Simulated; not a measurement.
## Vibrations at H_i in ScOF (P2_1/c)

Aim: the vibrational modes that H_i brings to ScOF (P2_1/c) at charge +1. Model: a cell of 96 host atoms with 1 H put in, relaxed beforehand.

Program: an electronic-structure code. Level of theory: plane-wave PAW DFT, PBEsol; finite-displacement force constants among the atoms nearest to a defect, the others at rest. Results are calculated unless marked as measured.

### 1. The starting structure

The cell holds 97 atoms: 32 Sc, 32 O, 32 F and 1 H. Cell: a = 10.308 Å, b = 11.472 Å, c = 10.427 Å, α = 94.5°, β = 100.0°, γ = 63.3°. It derives from ScOF (space group P2_1/c). Nearest the centre at fractional (0.581, 0.311, 0.190): H97 at 0.76 Å, O63 at 0.93 Å, Sc49 at 1.60 Å, O59 at 2.02 Å, F22 at 2.08 Å, O57 at 2.09 Å, Sc4 at 2.34 Å, Sc53 at 2.34 Å. The cell carries charge +1.

The cell's shortest repeat is 10.3 Å.

### 2. Vibrational modes, charge +1

Displacing only the atoms next to the defect is far cheaper than the whole cell and serves for modes that stay there; each atom costs up to six self-consistent solves.

The 5 atoms nearest to the defect's light atom are displaced in turn, the others stay at rest.

Input file phon.qp1/input.yaml:

```yaml
crystal:
  lattice:
    - [10.30752579, 0.0, -0.01116174]
    - [5.15376289, 10.24897956, -0.00558087]
    - [-1.79849901, 0.0, 10.27058754]
  atoms:
    - { symbol: Sc, position: [0.22833065019, 0.23556635373, 0.14232489765] }
    - { symbol: Sc, position: [0.48077500825, 0.73843585305, 0.14370585714] }
[... 1 atom line left out ...]
    - { symbol: Sc, position: [0.39919123396, 0.50386833043, 0.08914137094] }
    - { symbol: Sc, position: [0.02378085656, 0.2627327807, 0.35503340337] }
[... 6 atom lines left out ...]
    - { symbol: O, position: [0.42055662019, 0.6204648075, 0.24067109483] }
[... 1 atom line left out ...]
    - { symbol: O, position: [0.41605983556, 0.62501001338, 0.49170514164] }
[... 3 atom lines left out ...]
    - { symbol: F, position: [0.38905406742, 0.16347151218, 0.33177071063] }
[... 1 atom line left out ...]
    - { symbol: F, position: [0.32506842522, 0.40945210617, 0.42086929107] }
[... 1 atom line left out ...]
    - { symbol: F, position: [0.36518798502, 0.33734370651, 0.16418254335] }
    - { symbol: F, position: [0.17497533271, 0.59103473543, 0.0741731052] }
    - { symbol: F, position: [0.42957701787, 0.08656572229, 0.08136814044] }
[... 13 atom lines left out ...]
    - { symbol: O, position: [0.41598080855, 0.63212527322, 0.98882423311] }
[... 3 atom lines left out ...]
    - { symbol: F, position: [0.38990097919, 0.16594811829, 0.83178009622] }
[... 1 atom line left out ...]
    - { symbol: F, position: [0.32013501727, 0.41967754166, 0.91423685827] }
[... 4 atom lines left out ...]
    - { symbol: Sc, position: [0.73649573425, 0.22906532369, 0.14098751671] }
[... 1 atom line left out ...]
    - { symbol: Sc, position: [0.66165141541, 0.98601618587, 0.10827150326] }
[... 1 atom line left out ...]
    - { symbol: Sc, position: [0.52632538167, 0.25126878006, 0.3759354503] }
[... 1 atom line left out ...]
    - { symbol: Sc, position: [0.58751972952, 0.51584569744, 0.39660937942] }
    - { symbol: Sc, position: [0.8429548412, 0.0107928873, 0.39536431361] }
    - { symbol: O, position: [0.5839606759, 0.3752892563, 0.00901064655] }
[... 1 atom line left out ...]
    - { symbol: O, position: [0.66604789821, 0.12387017385, 0.24825297191] }
[... 1 atom line left out ...]
    - { symbol: O, position: [0.6707887655, 0.12173250466, 0.50148878521] }
[... 1 atom line left out ...]
    - { symbol: O, position: [0.57999489417, 0.36977213441, 0.25581248647] }
    - { symbol: O, position: [0.83445594434, 0.87671927015, 0.25726979256] }
    - { symbol: F, position: [0.63953061265, 0.66372370186, 0.33101460766] }
    - { symbol: F, position: [0.89163077744, 0.16115463599, 0.32668390181] }
[... 1 atom line left out ...]
    - { symbol: F, position: [0.81931967881, 0.41137519971, 0.41840279808] }
[... 1 atom line left out ...]
    - { symbol: F, position: [0.85976313943, 0.33613060045, 0.17030638369] }
    - { symbol: F, position: [0.67902140581, 0.58591615599, 0.07969070313] }
    - { symbol: F, position: [0.9310957113, 0.08518792549, 0.0785613125] }
[... 4 atom lines left out ...]
    - { symbol: Sc, position: [0.52342570288, 0.26383771132, 0.8575506321] }
[... 1 atom line left out ...]
    - { symbol: Sc, position: [0.59290142152, 0.51345837596, 0.89214159563] }
[... 1 atom line left out ...]
    - { symbol: O, position: [0.58850465661, 0.37027746246, 0.50819584352] }
[... 3 atom lines left out ...]
    - { symbol: O, position: [0.6675060288, 0.12705511092, 0.99673406702] }
[... 11 atom lines left out ...]
    - { symbol: H, position: [0.50393723548, 0.34291515229, 0.20793546401] }
  host:
    repeats: [2, 1, 2]
    atoms:
      - { symbol: Sc, position: [0.45571843, 0.23601029, 0.28803466] }
      - { symbol: Sc, position: [0.95571843, 0.73601029, 0.28803466] }
      # ... 22 more atoms of the perfect host
total_charge: 1
basis:
  ecutwfc: 420
  xc_grid: 2
hamiltonian:
  xc: pbesol
kpoints:
  mp_grid: { grid: [1, 1, 1] }
scf:
  occupations: { method: fermi_dirac, width: 0.01 }
  max_iter: 100
output: {}
checkpoint:
  read: "../qp1.relax_smeared.run"
  write: "../phon.qp1.run"
  compress: false
  write_wavefunctions: false
  write_every: 100000
phonons:
  supercell: [1, 1, 1]
  displaced_sites: [3, 21, 52, 62, 96]
```

Started as:

```bash
dft run input.yaml --threads 4 --pin off --max-ram 7536MiB --backend cpu --events-out ev --progress --plain --runs-dir out
```

Numbers of over 12 decimals in the logs are rounded to 6 here.

What it wrote:

```text
[... repeated set-up lines and file paths are left out, and long positions are rounded to six places ...]
Engine: dft, x86_64-unknown-linux-gnu
Pseudopotentials: kind: paw
Pseudopotential: Sc, paw, valence charge 11, recommended cutoff 420 eV (normal), Sc.paw
Pseudopotential: O, paw, valence charge 6, recommended cutoff 420 eV (normal), O.paw
Pseudopotential: F, paw, valence charge 7, recommended cutoff 420 eV (normal), F.paw
Pseudopotential: H, paw, valence charge 1, recommended cutoff 420 eV (normal), H.paw
Functional definition: PBEsol
  exchange = pbesol_x
  correlation = pbesol_c
Crystal: 97 atoms, lattice volume = 1084.796 Å³
Basis set: ecut = 420 eV, 21205 PW (Γ), exchange–correlation on 144×160×144 points (8 copies of the dense FFT grid, shifted against one another)
Bands: 481, of which v1, the nominal top of the filled ones, is band 384 counted from 1 (383 counted from 0)
Symmetry: 1 space group operations
k-points: 1
Non-local potential: Sc, projectors of the file, l = 0: 3, l = 1: 2, l = 2: 3, l = 3: 1
Non-local potential: O, projectors of the file, l = 0: 2, l = 1: 2, l = 2: 1
Non-local potential: F, projectors of the file, l = 0: 2, l = 1: 2, l = 2: 1
Non-local potential: H, projectors of the file, l = 0: 2, l = 1: 1
PAW form: soft (Blöchl's): semilocal exchange-correlation on the pseudo side does not see the compensation charge
PAW frozen core: Sc, regenerated for the run's functional, and the local potential with it (the file was generated under x = pbe(κ = 0.804, μ = 0.219515), c = pbe(β = 0.066725))
PAW frozen core: O, regenerated for the run's functional, and the local potential with it (the file was generated under x = pbe(κ = 0.804, μ = 0.219515), c = pbe(β = 0.066725))
PAW frozen core: F, regenerated for the run's functional, and the local potential with it (the file was generated under x = pbe(κ = 0.804, μ = 0.219515), c = pbe(β = 0.066725))
PAW one-centre angular grid: Sc, 590 points (default); XC on 64 Gauss nodes
PAW one-centre angular grid: O, 110 points (default); XC on 64 Gauss nodes
PAW one-centre angular grid: F, 110 points (default); XC on 64 Gauss nodes
PAW one-centre angular grid: H, 110 points (default); XC on 64 Gauss nodes
Initial density: read from a saved state, or passed on in memory by an earlier SCF of this step, an earlier step, the calling program or the single point that the run made first
Initial wavefunctions: those read from a saved state, or passed on in memory by an earlier step or the calling program
Functional: x = pbesol(κ = 0.804, μ = 0.123457), c = pbesol(β = 0.046)
iter 1 solved again at ethr=4.79e-12 eV; its pass at ethr=3.10e-3 eV (dr2=3.68e-8 eV) is discarded
SCF iter   1: F=—  HF=-111344.552182 eV  |F-HF|=—  |Δ(HF+E_count)|=         —  Δρ=1.84e-6  dr2=3.66e-8  ethr=4.79e-12  ⟨swp⟩=5.0  Hψ=1357  notcnv=0
preconditioner: auto → Resta (q_TF=auto, 2.576 Å⁻¹)  ε∞=3.9  [insulator: Δε(μ)=4.598 eV  Ē_g=17.622 eV  σ=0.010 eV  W_gap=1.00  n_scr=322 (ndim 8)  ℏωp=29.9 eV  f_vac=0.061  D(μ)=0.00/eV (n_scr^D=0)  ε∞_Penn≈3.9]
SCF iter   2: F=—  HF=-111344.552182 eV  |F-HF|=—  |Δ(HF+E_count)|=   2.68e-9  Δρ=1.04e-6  dr2=1.51e-8  ethr=4.76e-12  ⟨swp⟩=2.0  Hψ=729  notcnv=0
SCF iter   3: F=—  HF=-111344.552182 eV  |F-HF|=—  |Δ(HF+E_count)|=   4.98e-9  Δρ=8.15e-7  dr2=5.95e-9  ethr=1.97e-12  ⟨swp⟩=2.0  Hψ=737  notcnv=0
SCF iter   4: F=—  HF=-111344.552182 eV  |F-HF|=—  |Δ(HF+E_count)|=  3.78e-10  Δρ=1.45e-7  dr2=1.87e-10  ethr=1.00e-12  ⟨swp⟩=2.0  Hψ=737  notcnv=0
SCF iter   5: F=-111344.552182 eV  HF=-111344.552182 eV  |F-HF|=1.46e-11  |Δ(HF+E_count)|=  8.73e-11  Δρ=7.33e-8  dr2=5.17e-11  ethr=1.00e-12  ⟨swp⟩=5.0  Hψ=1432  notcnv=0
SCF 1 converged in 5 iterations: F = -111344.552182 eV  dr2 = 5.17e-11
[...]
SCF 2 converged in 9 iterations: F = -111344.552168 eV  dr2 = 2.88e-12
[...]
SCF 8 converged in 10 iterations: F = -111344.552126 eV  dr2 = 1.23e-12
[...]
SCF 9 converged in 9 iterations: F = -111344.552121 eV  dr2 = 2.36e-13
[...]
SCF 10 converged in 10 iterations: F = -111344.552131 eV  dr2 = 7.81e-13
[...]
SCF 11 converged in 8 iterations: F = -111344.552116 eV  dr2 = 2.20e-12
[...]
SCF 12 converged in 10 iterations: F = -111344.552126 eV  dr2 = 2.16e-12
[...]
SCF 13 converged in 8 iterations: F = -111344.552139 eV  dr2 = 1.74e-12
[...]
SCF 14 converged in 9 iterations: F = -111344.552109 eV  dr2 = 4.38e-12
[...]
SCF 27 converged in 9 iterations: F = -111344.552097 eV  dr2 = 5.43e-13
[...]
SCF 28 converged in 9 iterations: F = -111344.552128 eV  dr2 = 3.21e-12
[...]
SCF 29 converged in 9 iterations: F = -111344.552144 eV  dr2 = 3.16e-13
[...]
SCF 30 converged in 9 iterations: F = -111344.552115 eV  dr2 = 2.61e-12
[...]
SCF 31 converged in 8 iterations: F = -111344.552132 eV  dr2 = 2.79e-12
SCF converged after 5 iterations
Free energy (F): -111344.552182 eV
Harris-Foulkes:  -111344.552182 eV  (|F-HF|=1.46e-11)
Internal energy: -111344.552182 eV  (E = F + TS)
E sigma→0 (E₀):  -111344.552182 eV
Fermi energy:    9.769477 eV
--- Per-component energies (eV) ---
  E_band       = -5648.618466
  E_kinetic    = 20676.665370
  E_local      = -52266.512736  (includes V_loc(G=0)·N_el)
  E_nonlocal   = 6438.835332
  E_hartree    = 18425.646279
  E_xc         = -8238.029852
  E_vxc        = -10462.605851  (∫ρ·V_xc dr)
  E_paw        = -40853.945455  (= ΣΔE_a)
  E_vpaw       = -6886.436882  (= ΣTr[D̂ρ^β])
  E_aug_tail   = 0.143843  (compensation charges beyond the density's cutoff)
  E_ewald      = -55533.971141
  E_core_change = 6.616179  (= ΣΔE_core)
  E_smearing   = -0.000000  (= −TS)
  E_closure    = -0.000000  (closes the sum)
  E_deformation_potential = 17.847275  (in the stress; not in F)
  Σ components = -111344.552182   (vs F -111344.552182, Δ=0.00e0)
--- Forces (eV/Å), atoms counted from 1 ---
  atom   1  Sc    -0.00446209    -0.00011899    -0.00070102
  atom   2  Sc    -0.00067637     0.00034031    -0.00008459
  [... 1 atom left out ...]
  atom   4  Sc     0.00107645     0.00308430    -0.00265338
  [... 17 atoms left out ...]
  atom  22  F      0.00608442    -0.00150579     0.00155930
  [... 26 atoms left out ...]
  atom  49  Sc     0.00574624    -0.00318399    -0.00100060
  [... 3 atoms left out ...]
  atom  53  Sc    -0.00156700    -0.00185100     0.00684858
  [... 3 atoms left out ...]
  atom  57  O      0.00004104    -0.00173070     0.00066934
  [... 1 atom left out ...]
  atom  59  O      0.00026940     0.00165292    -0.00188324
  [... 3 atoms left out ...]
  atom  63  O     -0.00451472    -0.00314449    -0.00348222
  [... 2 atoms left out ...]
  atom  66  F     -0.00113487     0.00040166    -0.00195111
  [... 18 atoms left out ...]
  atom  85  O      0.00057606     0.00006561     0.00004356
  [... 11 atoms left out ...]
  atom  97  H     -0.00242958     0.00444298    -0.00203148
  max |Σ_I F_I| component: 1.48e-5 eV/Å
--- Band table (eV) ---
  k-point 0: bands = ["-39.7629", "-39.6950", "-39.6647", "-39.6453", [... 473 left out ...] "14.0155", "14.0509", "14.1197", "14.1576"]
--- Phonons: 30 displaced members + reference (amplitude 0.0025 Å, Σ member SCF iterations 271) ---
  symmetry images taken by strict's conditions (phonons.symmetry_images: auto; settled by no image being taken that strict refuses)
  force constants formed among 5 of 97 sites (Sc 3, F 21, Sc 52, O 62, H 96); the other 92 at rest. The modes move the named sites alone.
  the frequencies, the zero-point energy and the sums are of the block with the acoustic sum rule laid on its rows. Row sums over every site: 5.9e-4 eV/Å² at the most
  transpose residual: 4.0e-4 eV/Å²
  largest component of a force at the reference: 6.8e-3 eV/Å on a named site, 5.7e-3 eV/Å on a site at rest
  frequencies among the named sites at Γ of the cell (cm⁻¹): 177.18 197.78 241.08 271.34 297.80 303.02 316.92 337.85 354.83 389.31 441.84 494.27 823.53 1520.54 2944.16
  unstable modes among the named sites: 0
  frequencies as built, with no sum rule (cm⁻¹): 177.18 197.77 241.07 271.33 297.80 303.02 316.92 337.85 354.83 389.31 441.83 494.26 823.51 1520.54 2944.17
  zero-point energy: 0.564837 eV/cell   skipped modes (ω ≤ 0): 0
  not written: the harmonic force-constant file, the file of eigenvectors (these modes' are written with the force constants), the density of states and the dispersion, which are of every site
```

Wall time 3.9 min (4 threads of Intel Xeon 6975P-C (Granite Rapids), shared host); peak memory 1.9 GiB; 14 min of CPU time.

The column dr2 measures how far the density is from self-consistency, as an energy; F and HF (Harris–Foulkes) agree once it is small.

Frequencies (cm⁻¹): 177, 198, 241, 271, 298, 303, 317, 338, 355, 389, 442, 494, 824, 1521, 2944.

The highest modes, neighbours within 0.3 cm⁻¹ together, with the atoms that hold the largest share of the mass-weighted motion:

```csv
mode (cm⁻¹),modes,mostly on,share
2944,1,H97,0.93
1521,1,H97,0.99
824,1,H97,0.88
494,1,O63,0.50
442,1,O63,0.74
389,1,O63,0.82
355,1,2 Sc atoms,0.88
338,1,2 Sc atoms,0.96
317,1,2 Sc atoms,0.89
303,1,2 Sc atoms,0.96
298,1,2 Sc atoms,0.96
271,1,2 Sc atoms,0.77
```

Displacements in the mode at 2944 cm⁻¹, the longest set to 1:

```csv
atom,x,y,z
H97,-0.82,-0.25,-0.51
O63,0.06,0.02,0.03
```

The same force constants with one atom's mass changed (harmonic; one of equivalent atoms and modes; a selection: the three modes with most weight on each atom were tried, and rows pass where the shift fits the atom's share). 0.113 u is the muon, whose zero-point motion makes the harmonic value poor.

```csv
atom,mass (u),new mass (u),mode (cm⁻¹),with the new mass (cm⁻¹),old over new
H97,1.008,0.113,2944,8518,0.346
H97,1.008,0.113,1520,4507,0.337
H97,1.008,2.014,2944,2152,1.368
H97,1.008,2.014,1520,1083,1.404
H97,1.008,2.014,824,628,1.310
H97,1.008,3.016,2944,1815,1.622
H97,1.008,3.016,1520,892,1.706
O63,15.999,17.999,494,481,1.028
O63,15.999,17.999,442,423,1.045
O63,15.999,17.999,389,372,1.047
```

### 3. Outcome

| Item | Value |
| --- | --- |
| atoms displaced | 5 |
| highest modes | 2944, 1521, 824, 494 cm⁻¹ |
| highest mode lies on | H97, share 0.93 |

**Reading.** The highest mode among the displaced atoms lies at 2944 cm⁻¹, with a share of 0.93 on H97. More than 3 % above the host's highest zone-centre mode (717 cm⁻¹, from a linear-response run of the host's unit cell, which may be at another functional or a lower cutoff, so it is good to some per cent) lie 2944 cm⁻¹ (H97), 1521 cm⁻¹ (H97), 824 cm⁻¹ (H97). A mode above the host's spectrum can't spread into the crystal, and holding atoms can only lower the highest mode, so that one is local unless the host has higher modes off the zone centre. In the relaxed cell the nearest neighbours of H97 are O63 at 1.01 Å, F22 at 1.45 Å and Sc53 at 2.04 Å. Deuterium moves the 2944 cm⁻¹ mode to 2152 cm⁻¹, a ratio of 1.368 against √2 = 1.414 for a hydrogen on a fixed wall. These values are harmonic: anharmonicity lowers a free stretch of hydrogen by some per cent, and for hydrogen in a short hydrogen bond or a bridge it is much larger. Limits: harmonic modes at zero temperature, the far atoms held, one cell of 97 atoms sampled at the zone centre, and PBEsol's own bond lengths, which move frequencies by a few per cent.

[Logs are printed without paths, hosts, clocks, repeated set-up lines and the standing remarks that a program may print on its own settings, such as how far it seeks lower states.]

[Hosts, paths, dates, database ids (printed as entryN), source tags and the programs' standing remarks are cut or masked in the printed files.]

[For some hosts the program warned that the k-mesh of the response run may be too coarse for force constants and the static dielectric constant; such warnings are not shown here.]
